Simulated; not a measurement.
**Predicting a coupling of MnPd from a short series in isotropic strain**

One exchange coupling of MnPd was computed for several values of isotropic strain. Fit a simple law to all rows but one, and predict the row left out.

Program: an electronic-structure code. Level of theory: PBEsol; plane-wave spin-polarised DFT, collinear, PAW, exchange couplings from one run's states; PAW set soft_1. Results are calculated unless marked as measured.

## Step 1: The starting structure

Symmetry: Pm-3m, No. 221, cubic system. Conventional cell: a = 3.110 Å, b = 3.110 Å, c = 3.110 Å, α = 90.00°, β = 90.00°, γ = 90.00°. Nearest to Mn lie 8 Pd at 2.69 Å. Pd has 8 Mn at 2.69 Å nearest. Farther neighbours are not listed.

## Step 2: The reference run

input.yaml

```yaml
crystal:
  lattice:
    - [6.22025016, 0.0, 0.0]
    - [3.11012508, 3.11012508, 0.0]
    - [3.11012508, 0.0, 3.11012508]
  atoms:
    - { symbol: Mn, position: [0.0, 0.0, 0.0], spin: 3.9 }
    - { symbol: Mn, position: [0.5, 0.0, 0.0], spin: -3.9 }
    - { symbol: Pd, position: [0.75, 0.5, 0.5] }
    - { symbol: Pd, position: [0.25, 0.5, 0.5] }
magnetization:
  spin_polarized: true
kpoints:
  mp_grid: { grid: [6, 12, 12] }
  band_path:
    path:
      - [0.0, 0.0, 0.0]
      - [0.0, 0.5, 0.0]
      - [0.25, 0.625, 0.25]
      - [0.75, 0.75, 0.375]
      - [0.0, 0.0, 0.0]
      - [0.5, 0.5, 0.5]
      - [0.5, 0.75, 0.25]
    npoints: 11
hamiltonian:
  xc: pbesol
  pseudopotentials: { kind: paw, paw: { folder: soft_1 }, xc_functional: pbe }
scf:
  occupations: { method: fermi_dirac, width: 0.1 }
  lower_state_search: "off"
output:
  write_bands: true
  eigenstates:
    nscf_kmesh: { grid: [6, 12, 12] }
    top_band: c66
    exchange_couplings: { magnetic: [{ species: Mn }] }
checkpoint:
  read: ground.run
```

The run is started by

```bash
$ dft run input.yaml --threads 4 --pin off --max-ram 8192MiB --backend cpu --events-out ev --progress --plain --runs-dir out
```

Numbers of over 12 decimals in the logs are rounded to 6 here.

The log of the run:

```text
[...]
k-point 0 ↑: bands = [... 29 lower, 15.2591, 15.5964, 15.5964, 18.0114, 18.0114, 18.0114, 18.7302, 18.7302, ... 8 higher]
  k-point 1 ↑: bands = [... 29 lower, 15.2723, 15.5931, 15.6154, 17.9035, 17.9035, 17.9986, 18.6868, 18.7043, ... 8 higher]
  k-point 2 ↑: bands = [... 29 lower, 15.3074, 15.5843, 15.6053, 17.6463, 17.6463, 17.9532, 18.5684, 18.6343, ... 8 higher]
  k-point 43 ↓: bands = [... 29 lower, 15.2040, 15.5716, 15.5716, 16.1969, 17.8345, 17.8345, 18.5403, 18.5403, ... 8 higher]
[key lines of the parts left out:]
SCF converged after 2 iterations
Magnetization: -0.0000 μB (33.0000 up, 33.0000 down)
Free energy (F): -21551.307615 eV
Fermi energy:    16.959967 eV
```

It took 3.3 min on 4 threads of Arm Neoverse V2, shared host; peak memory 1.7 GiB.

The state is antiferromagnetic, the couplings are taken by the formula for constrained moments, and E = −Σ J_ij e_i·e_j over ordered pairs of unit vectors. The series follows the Mn–Mn pairs at 3.11 Å that are the strongest in this run. The other runs scale the cell and the atoms with it by 1 + ε, without relaxing, and converge the same order anew.

## Step 3: The series

| strain ε (%) | J (meV) | mean-field temperature (K) | largest moment (μB) | cheapest rotation on the mesh | gap |
| --- | --- | --- | --- | --- | --- |
| -4 | -7.464 | 461 | 3.58 | not negative | none |
| -2 | -5.263 | 347 | 3.73 | not negative | none |
| -1 | -4.436 | 305 | 3.80 | negative | none |
| 0 | -3.756 | 291 | 3.87 | negative | none |
| +1 | ? | ? | ? | ? | ? |
| +2 | -2.796 | 258 | 3.99 | negative | none |
| +4 | -2.099 | 225 | 4.09 | negative | none |

The cheapest rotation is the lowest energy of a small turn of the moments; a negative one marks a state that is not the lowest by its couplings. Wanted: J at strain ε = +1 %.

## Step 4: The fit

J is a net of several terms, and no law is assured; as a first guess try a power of the distance, |J| ∝ d^(−n), a straight line of ln|J| against ln(1 + ε): ln|J| = a + b ln(1 + ε), with n = −b.

| x = ln(1 + ε) | y = ln\|J\| | x − x̄ | y − ȳ | fit |
| --- | --- | --- | --- | --- |
| -0.04082 | 2.010 | -0.0388 | 0.634 | 1.989 |
| -0.02020 | 1.661 | -0.0182 | 0.285 | 1.663 |
| -0.01005 | 1.490 | -0.00804 | 0.114 | 1.503 |
| 0 | 1.323 | 0.00201 | -0.0522 | 1.344 |
| 0.01980 | 1.028 | 0.0218 | -0.347 | 1.031 |
| 0.03922 | 0.7415 | 0.0412 | -0.634 | 0.7235 |

With x̄ = -0.002009 and ȳ = 1.376, least squares gives b = Σ(x − x̄)(y − ȳ)/Σ(x − x̄)² = -15.82 and a = ȳ − b x̄ = 1.344. At x = 0.009950 the line gives y = 1.186, so J = -3.28 meV.

## Step 5: Summary of results

| Quantity | Value |
| --- | --- |
| J predicted by the fit | -3.28 meV |
| J of the withheld run | -3.19 meV |
| mean-field temperature of the withheld run | 276 K |
| largest moment of the withheld run | 3.93 μB |
| its cheapest rotation and gap | negative, none |

In words: The fit predicts -3.28 meV, and the withheld run gave -3.19 meV: a miss of 2.7 %. The line holds the rows used within 3 % of J. In 5 of the 7 runs the program gave no Tyablikov temperature (state not lowest). Where the cheapest rotation is negative the state is not the lowest by its own couplings, or nearly so, and the mean-field temperature can be that of another order; the fit is made on J alone.

Caveats: Computed site moments are counted inside spheres whose size follows the cell. Atoms were strained with the cell and not relaxed. Temperatures are mean-field values for classical spins, which lie above the model's own transition. Against total energies, these couplings put the other orders at 5.8 meV («antiferro q=(0,1/2,1/2) +−», self-consistent 26), 54 meV («antiferro q=(0,0,1/2) +−», self-consistent 42) and 71 meV («ferro +», self-consistent 66) a magnetic atom above «antiferro q=(1/2,1/2,1/2) +−» (free energies at a smearing of 0.1 eV; pairs out to 10.8 Å, the last 1 Å of which moves the sums by up to 20 meV; q in fractions of the reciprocal vectors of the smallest cell). The cell is a computed entry of a database, at its computed volume; whether it is the phase that this substance takes at low temperature was not checked, so the results belong to this structure alone. Left out of this account: 1 Monte Carlo run that failed a check (kept pairs that miss the full mean field or do not join the spins in all directions, a cold end out of equilibrium, or a doubtful anisotropy). The program's own search for lower states was off in the run that this rests on.

[Logs and program files are shortened in this print: banners, set-up blocks, solver, clock and traceback lines can be left out without a mark of their own.]

[Logs are printed without paths, hosts, clocks, repeated set-up lines and the standing remarks that a program may print on its own settings, such as how far it seeks lower states.]

[Hosts, paths, dates, database ids (printed as entryN), source tags and the programs' standing remarks are cut or masked in the printed files.]

[Where a cell is said to come from a database of computed structures, the database is the Materials Project.]
